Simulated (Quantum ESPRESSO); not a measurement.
## Bands by layer and vacuum level of the (100) face of wurtzite AlN (12-atom slab)

Wanted: the bands by layer, the work function or ionisation potential, and valence spectra of the (100) face of wurtzite AlN (12-atom slab).

Program: Quantum ESPRESSO 7.5. Level of theory: DFT, PBEsol, plane waves, ultrasoft GBRV pseudopotentials, scalar-relativistic. Results are calculated unless marked as measured.

**1. The starting structure**

The cell holds 12 atoms: 6 N and 6 Al. Cell: a = 3.113 Å, b = 4.981 Å, c = 19.291 Å, α = 90.0°, β = 90.0°, γ = 90.0°. It derives from AlN. How the cell was made: stoichiometric; both faces alike; atoms in the cell: 12. Regions: L1, 2 atoms (1 Al and 1 N); L2, 2 atoms (1 N and 1 Al); L3, 2 atoms (1 Al and 1 N); mid, 2 atoms (1 Al and 1 N); rest, 4 atoms (2 Al and 2 N). Vacuum lies along c.

**2. Relaxation**

The cut or typed positions aren't at rest, and spectra shift with geometry, so the relaxation comes first. 4 atoms are held to stand for the bulk.

File relax.in:

```
&control
  calculation = 'relax'
  prefix = 'pes'
  outdir = './tmp'
  pseudo_dir = './pp'
  tprnfor = .true.
  nstep = 45
  forc_conv_thr = 0.00117
/
&system
  ibrav = 0
  nat = 12
  ntyp = 2
  ecutwfc = 40.0
  ecutrho = 200.0
  occupations = 'smearing'
  nbnd = 35
  smearing = 'fd'
  degauss = 0.00147
/
&electrons
  conv_thr = 7.2e-08
  mixing_beta = 0.3
  electron_maxstep = 120
  mixing_mode = 'local-TF'
/
&ions
/
ATOMIC_SPECIES
N 14.0070 n_pbesol_v1.2.uspp.F.UPF
Al 26.9815 al_pbesol_v1.uspp.F.UPF
CELL_PARAMETERS angstrom
 3.113000000 0.000000000 0.000000000
 0.000000000 4.981000000 0.000000000
 0.000000000 0.000000000 19.290519858
ATOMIC_POSITIONS crystal
N 0.500000000 0.120000000 0.663046924
Al 0.500000000 0.500000000 0.663046924
Al 1.000000000 0.000000000 0.616462089
N 1.000000000 0.620000000 0.616462089
Al 1.000000000 0.500000000 0.523292418 0 0 0
N 1.000000000 0.120000000 0.523292418 0 0 0
Al 0.500000000 0.000000000 0.476707582 0 0 0
N 0.500000000 0.620000000 0.476707582 0 0 0
Al 0.500000000 0.500000000 0.383537911
N 0.500000000 0.120000000 0.383537911
N 1.000000000 0.620000000 0.336953076
Al 1.000000000 0.000000000 0.336953076
K_POINTS automatic
8 4 1 0 0 0
```

Started as:

```sh
> OMP_NUM_THREADS=1 mpirun -n 4 pw.x -nk 4 -in relax.in > relax.out
```

What it wrote:

```text
Program PWSCF v.7.5 starts

     This program is part of the open-source Quantum ESPRESSO suite
     for quantum simulation of materials; please cite
         "P. Giannozzi et al., J. Phys.:Condens. Matter 21 395502 (2009);
         "P. Giannozzi et al., J. Phys.:Condens. Matter 29 465901 (2017);
         "P. Giannozzi et al., J. Chem. Phys. 152 154105 (2020);
          URL
     in publications or presentations arising from this work. More details at

     Parallel version (MPI & OpenMP), running on       4 processor cores
     Number of MPI processes:                 4
     Threads/MPI process:                     1

     MPI processes distributed on     1 nodes
     133706 MiB available memory on the printing compute node when the environment starts

     Current dimensions of program PWSCF are:
     Max number of different atomic species (ntypx) = 10
     Max number of k-points (npk) =  40000
     Max angular momentum in pseudopotentials (lmaxx) =  4
     Message from routine setup:
     using ibrav=0 with symmetry is DISCOURAGED, use correct ibrav instead

     K-points division:     npool     =       4
     Subspace diagonalization in iterative solution of the eigenvalue problem:
     a serial algorithm will be used

     G-vector sticks info
     --------------------
     sticks:   dense  smooth     PW     G-vecs:    dense   smooth      PW
     Sum         877     703    217                96281    68985   11525

     Using Slab Decomposition

     bravais-lattice index     =            0
     lattice parameter (alat)  =       5.8827  a.u.
     unit-cell volume          =    2018.5346 (a.u.)^3
     number of atoms/cell      =           12
     number of atomic types    =            2
     number of electrons       =        48.00
     number of Kohn-Sham states=           35
     kinetic-energy cutoff     =      40.0000  Ry
     charge density cutoff     =     200.0000  Ry
     scf convergence threshold =      7.2E-08
     mixing beta               =       0.3000
     number of iterations used =            8  local-TF  mixing
     energy convergence thresh.=      1.0E-04
     force convergence thresh. =      1.2E-03
     Exchange-correlation= SLA  PW   PSX  PSC
                           (   1   4  10   8   0   0   0)
     nstep                     =           45

     celldm(1)=   5.882717  celldm(2)=   0.000000  celldm(3)=   0.000000
     celldm(4)=   0.000000  celldm(5)=   0.000000  celldm(6)=   0.000000

     crystal axes: (cart. coord. in units of alat)
               a(1) = (   1.000000   0.000000   0.000000 )
               a(2) = (   0.000000   1.600064   0.000000 )
               a(3) = (   0.000000   0.000000   6.196762 )

     reciprocal axes: (cart. coord. in units 2 pi/alat)
               b(1) = (  1.000000  0.000000  0.000000 )
               b(2) = (  0.000000  0.624975  0.000000 )
               b(3) = (  0.000000  0.000000  0.161375 )

     PseudoPot. # 1 for N  read from file:
     ./pp/n_pbesol_v1.2.uspp.F.UPF
     Pseudo is Ultrasoft + core correction, Zval =  5.0
     Generated by new atomic code, or converted to UPF format
     Using radial grid of  729 points,  4 beta functions with:
                l(1) =   0
                l(2) =   0
                l(3) =   1
                l(4) =   1
     Q(r) pseudized with  8 coefficients,  rinner =    0.900   0.900   0.900

     PseudoPot. # 2 for Al read from file:
     ./pp/al_pbesol_v1.uspp.F.UPF
     Pseudo is Ultrasoft + core correction, Zval =  3.0
     Generated by new atomic code, or converted to UPF format
     Using radial grid of  893 points,  3 beta functions with:
                l(1) =   0
                l(2) =   1
                l(3) =   2
     Q(r) pseudized with  8 coefficients,  rinner =    0.900   0.900   0.900
                                                       0.900   0.900

     atomic species   valence    mass     pseudopotential
     N                 5.00    14.00700     N ( 1.00)
     Al                3.00    26.98150     Al( 1.00)

      4 Sym. Ops. (no inversion) found ( 2 have fractional translation)

   Cartesian axes

     site n.     atom                  positions (alat units)
         1        N      tau(   1) = (   0.5000000   0.1920077   4.1087439  )
         2        Al     tau(   2) = (   0.5000000   0.8000321   4.1087439  )
         3        Al     tau(   3) = (   1.0000000   0.0000000   3.8200688  )
         4        N      tau(   4) = (   1.0000000   0.9920398   3.8200688  )
         5        Al     tau(   5) = (   1.0000000   0.8000321   3.2427185  )
         6        N      tau(   6) = (   1.0000000   0.1920077   3.2427185  )
         7        Al     tau(   7) = (   0.5000000   0.0000000   2.9540434  )
         8        N      tau(   8) = (   0.5000000   0.9920398   2.9540434  )
         9        Al     tau(   9) = (   0.5000000   0.8000321   2.3766931  )
        10        N      tau(  10) = (   0.5000000   0.1920077   2.3766931  )
        11        N      tau(  11) = (   1.0000000   0.9920398   2.0880180  )
        12        Al     tau(  12) = (   1.0000000   0.0000000   2.0880180  )

     number of k points=    15  Fermi-Dirac smearing, width (Ry)=  0.0015
                       cart. coord. in units 2pi/alat
        k(    1) = (   0.0000000   0.0000000   0.0000000), wk =   0.0625000
        k(    2) = (   0.0000000   0.1562437   0.0000000), wk =   0.1250000
        k(    3) = (   0.0000000  -0.3124875   0.0000000), wk =   0.0625000
        k(    4) = (   0.1250000   0.0000000   0.0000000), wk =   0.1250000
        k(    5) = (   0.1250000   0.1562437   0.0000000), wk =   0.2500000
        k(    6) = (   0.1250000  -0.3124875   0.0000000), wk =   0.1250000
        k(    7) = (   0.2500000   0.0000000   0.0000000), wk =   0.1250000
        k(    8) = (   0.2500000   0.1562437   0.0000000), wk =   0.2500000
        k(    9) = (   0.2500000  -0.3124875   0.0000000), wk =   0.1250000
        k(   10) = (   0.3750000   0.0000000   0.0000000), wk =   0.1250000
        k(   11) = (   0.3750000   0.1562437   0.0000000), wk =   0.2500000
        k(   12) = (   0.3750000  -0.3124875   0.0000000), wk =   0.1250000
        k(   13) = (  -0.5000000   0.0000000   0.0000000), wk =   0.0625000
        k(   14) = (  -0.5000000   0.1562437   0.0000000), wk =   0.1250000
        k(   15) = (  -0.5000000  -0.3124875   0.0000000), wk =   0.0625000

     Dense  grid:    96281 G-vectors     FFT dimensions: (  30,  48, 180)

     Smooth grid:    68985 G-vectors     FFT dimensions: (  24,  40, 150)

     Estimated max dynamical RAM per process >     138.86 MB

[...]
total energy              =    -161.49795979 Ry
[...]
End of self-consistent calculation

          k = 0.0000 0.0000 0.0000 (  8565 PWs)   bands (ev):

[...]
k = 0.0000 0.1562 0.0000 (  8593 PWs)   bands (ev):

[...]
k = 0.0000-0.3125 0.0000 (  8586 PWs)   bands (ev):

[...]
k = 0.1250 0.0000 0.0000 (  8608 PWs)   bands (ev):

[...]
k = 0.1250 0.1562 0.0000 (  8600 PWs)   bands (ev):

[...]
k = 0.1250-0.3125 0.0000 (  8592 PWs)   bands (ev):

[...]
k = 0.2500 0.0000 0.0000 (  8656 PWs)   bands (ev):

[...]
k = 0.2500 0.1562 0.0000 (  8631 PWs)   bands (ev):

[...]
7.2490   7.5814   8.0017

          k = 0.2500-0.3125 0.0000 (  8606 PWs)   bands (ev):

[...]
7.6039   7.6040   7.8970

          k = 0.3750 0.0000 0.0000 (  8648 PWs)   bands (ev):

[...]
7.4951   7.7698   7.7925

          k = 0.3750 0.1562 0.0000 (  8654 PWs)   bands (ev):

[...]
7.2401   7.7571   7.8453

          k = 0.3750-0.3125 0.0000 (  8622 PWs)   bands (ev):

[...]
7.8027   7.8027   8.4834

          k =-0.5000 0.0000 0.0000 (  8712 PWs)   bands (ev):

[...]
7.5414   7.5414   8.2883

          k =-0.5000 0.1562 0.0000 (  8636 PWs)   bands (ev):

   -13.9885 -13.9885 -13.0307 -13.0307 -12.3387 -12.3387  -6.0622  -6.0622
    -5.4732  -5.4732  -4.9293  -4.9293  -3.3240  -3.3240  -2.9932  -2.9932
    -2.0694  -2.0694  -1.8115  -1.8115  -1.6003  -1.6003  -0.3490  -0.3490
     3.5717   3.5717   5.3399   5.3399   5.9212   5.9212   6.5401   6.5401
     7.4131   7.4131   8.7479

          k =-0.5000-0.3125 0.0000 (  8636 PWs)   bands (ev):

   -13.8987 -13.8987 -13.1022 -13.1022 -12.3101 -12.3101  -6.2396  -6.2396
    -5.7220  -5.7220  -5.4711  -5.4711  -3.0716  -3.0716  -2.4067  -2.4067
    -1.8822  -1.8822  -1.6914  -1.6914  -1.3338  -1.3338  -0.2641  -0.2641
     3.6564   3.6564   5.0456   5.0456   5.7732   5.7732   6.1671   6.1671
     7.6995   7.6995   8.9376

     the Fermi energy is     1.3713 ev

!    total energy              =    -161.49795979 Ry
     estimated scf accuracy    <          3.5E-09 Ry
     smearing contrib. (-TS)   =       0.00000000 Ry
     internal energy E=F+TS    =    -161.49795979 Ry

     The total energy is F=E-TS. E is the sum of the following terms:
     one-electron contribution =   -1123.20772896 Ry
     hartree contribution      =     579.16425278 Ry
     xc contribution           =     -58.45800773 Ry
     ewald contribution        =     441.00352412 Ry

     convergence has been achieved in  10 iterations

[...]
Forces acting on atoms (cartesian axes, Ry/au):

[...]
atom    5 type  2   force =    -0.00000000    0.00745786   -0.02826490
     atom    6 type  1   force =     0.00000000   -0.00525475   -0.00721605
     atom    7 type  2   force =     0.00000000    0.00745786    0.02826490
     atom    8 type  1   force =    -0.00000000   -0.00525475    0.00721605
     atom    9 type  2   force =     0.00000000    0.00394938    0.00227431
     atom   10 type  1   force =    -0.00000000   -0.00365407    0.00189712
     atom   11 type  1   force =     0.00000000    0.00088455    0.00340670
     atom   12 type  2   force =    -0.00000000   -0.00338296   -0.00047996

     Total force =     0.011116     Total SCF correction =     0.000192
     Energy error            =      4.0E-04 Ry
     Gradient error          =      3.9E-03 Ry/Bohr

     number of scf cycles    =   8
     number of bfgs steps    =   7

     energy             old  =    -161.4975585941 Ry
     energy             new  =    -161.4979597929 Ry

     CASE: energy            _new < energy            _old

     new trust radius        =       0.0127314722 bohr
     new conv_thr            =       0.0000000024 Ry

ATOMIC_POSITIONS (crystal)
N                0.5000000000        0.1257501297        0.6620383950
Al               0.5000000000        0.4785685787        0.6513985529
Al               1.0000000000        0.0093197845        0.6213804723
N                1.0000000000        0.6280719039        0.6184871230
Al               1.0000000000        0.5000000000        0.5232924180    0   0   0
N                1.0000000000        0.1200000000        0.5232924180    0   0   0
Al               0.5000000000        0.0000000000        0.4767075820    0   0   0
N                0.5000000000        0.6200000000        0.4767075820    0   0   0
Al               0.5000000000        0.5093197845        0.3786195277
N                0.5000000000        0.1280719039        0.3815128770
N                1.0000000000        0.6257501297        0.3379616050
Al               1.0000000000       -0.0214314213        0.3486014471

     XML data file
     NEW-OLD atomic charge density approx. for the potential

[...]
per-process dynamical memory:   109.3 Mb

     Self-consistent Calculation

     iteration #  1     ecut=    40.00 Ry     beta= 0.30
     Davidson diagonalization with overlap
     ethr =  1.00E-06,  avg # of iterations =  3.0

     negative rho (up, down):  4.924E-04 0.000E+00

     total cpu time spent up to now is      419.8 secs

     total energy              =    -161.49810476 Ry
     estimated scf accuracy    <       0.00012271 Ry

     iteration #  2     ecut=    40.00 Ry     beta= 0.30
     Davidson diagonalization with overlap
     ethr =  2.56E-07,  avg # of iterations =  1.0

     negative rho (up, down):  4.845E-04 0.000E+00

     total cpu time spent up to now is      422.0 secs

     total energy              =    -161.49806235 Ry
     estimated scf accuracy    <       0.00008477 Ry

     iteration #  3     ecut=    40.00 Ry     beta= 0.30
     Davidson diagonalization with overlap
     ethr =  1.77E-07,  avg # of iterations =  2.0

     negative rho (up, down):  4.823E-04 0.000E+00

     total cpu time spent up to now is      424.7 secs

     total energy              =    -161.49807952 Ry
     estimated scf accuracy    <       0.00000595 Ry

     iteration #  4     ecut=    40.00 Ry     beta= 0.30
     Davidson diagonalization with overlap
     ethr =  1.24E-08,  avg # of iterations =  2.0

     negative rho (up, down):  4.789E-04 0.000E+00

     total cpu time spent up to now is      427.3 secs

     total energy              =    -161.49808086 Ry
     estimated scf accuracy    <       0.00000562 Ry

     iteration #  5     ecut=    40.00 Ry     beta= 0.30
     Davidson diagonalization with overlap
     ethr =  1.17E-08,  avg # of iterations =  1.0

     negative rho (up, down):  4.765E-04 0.000E+00

     total cpu time spent up to now is      429.5 secs

     total energy              =    -161.49808049 Ry
     estimated scf accuracy    <       0.00000280 Ry

     iteration #  6     ecut=    40.00 Ry     beta= 0.30
     Davidson diagonalization with overlap
     ethr =  5.84E-09,  avg # of iterations =  1.0

     negative rho (up, down):  4.687E-04 0.000E+00

     total cpu time spent up to now is      431.9 secs

     total energy              =    -161.49808016 Ry
     estimated scf accuracy    <       0.00000144 Ry

     iteration #  7     ecut=    40.00 Ry     beta= 0.30
     Davidson diagonalization with overlap
     ethr =  3.00E-09,  avg # of iterations =  2.0

     negative rho (up, down):  4.706E-04 0.000E+00

     total cpu time spent up to now is      434.4 secs

     total energy              =    -161.49808027 Ry
     estimated scf accuracy    <       0.00000021 Ry

     iteration #  8     ecut=    40.00 Ry     beta= 0.30
     Davidson diagonalization with overlap
     ethr =  4.31E-10,  avg # of iterations =  2.0

     negative rho (up, down):  4.742E-04 0.000E+00

     total cpu time spent up to now is      436.8 secs

     total energy              =    -161.49808029
```

Run time: 11 min. Hardware: 4 MPI ranks of Intel Xeon at 2.70GHz, shared host; 44 min of CPU time.

The steps of the relaxation:

```tsv
step	energy less that of the first step (eV)	largest force (eV/Å)
1	0.0000	2.6030
2	-0.4587	1.9782
3	-0.7525	1.2095
4	-0.8912	0.6451
5	-0.9123	0.4669
6	-0.9256	0.5570
7	-0.9326	0.6436
8	-0.9380	0.7516
9	-0.9397	0.7884
10	-0.9404	0.7900
11	-0.9409	0.7816
12	-0.9414	0.7713
13	-0.9416	0.7666
14	-0.9417	0.7679
```

The atoms that moved most (Å):

```tsv
atom	dx	dy	dz	length
Al2	0.000	-0.112	-0.228	0.254
Al12	0.000	-0.112	0.228	0.254
Al3	0.000	0.044	0.084	0.095
Al9	0.000	0.044	-0.084	0.095
N10	0.000	0.036	-0.039	0.053
N4	0.000	0.036	0.039	0.053
N1	0.000	0.023	-0.035	0.042
N11	0.000	0.023	0.035	0.042
```

A gap read on the k-mesh alone can miss the band edges.

This step gave:

```
free energy       : -2197.2954 eV
Fermi energy      : 1.381 eV
gap on the k-mesh : 2.498 eV
```

The relaxation ends 78 meV an atom lower, with a reported largest force of 0.77 eV/Å.

(Part 1 of 5 ends here.)

[Logs are printed without paths, hosts, clocks, repeated set-up lines and the standing remarks that a program may print on its own settings, such as how far it seeks lower states.]

[Hosts, paths, dates, database ids (printed as entryN), source tags and the programs' standing remarks are cut or masked in the printed files.]

[Maps of the electrostatic potential energy from the unnamed code leave out the sawtooth potential of an applied field or a dipole correction, so their vacuum need not be flat; work functions include it.]
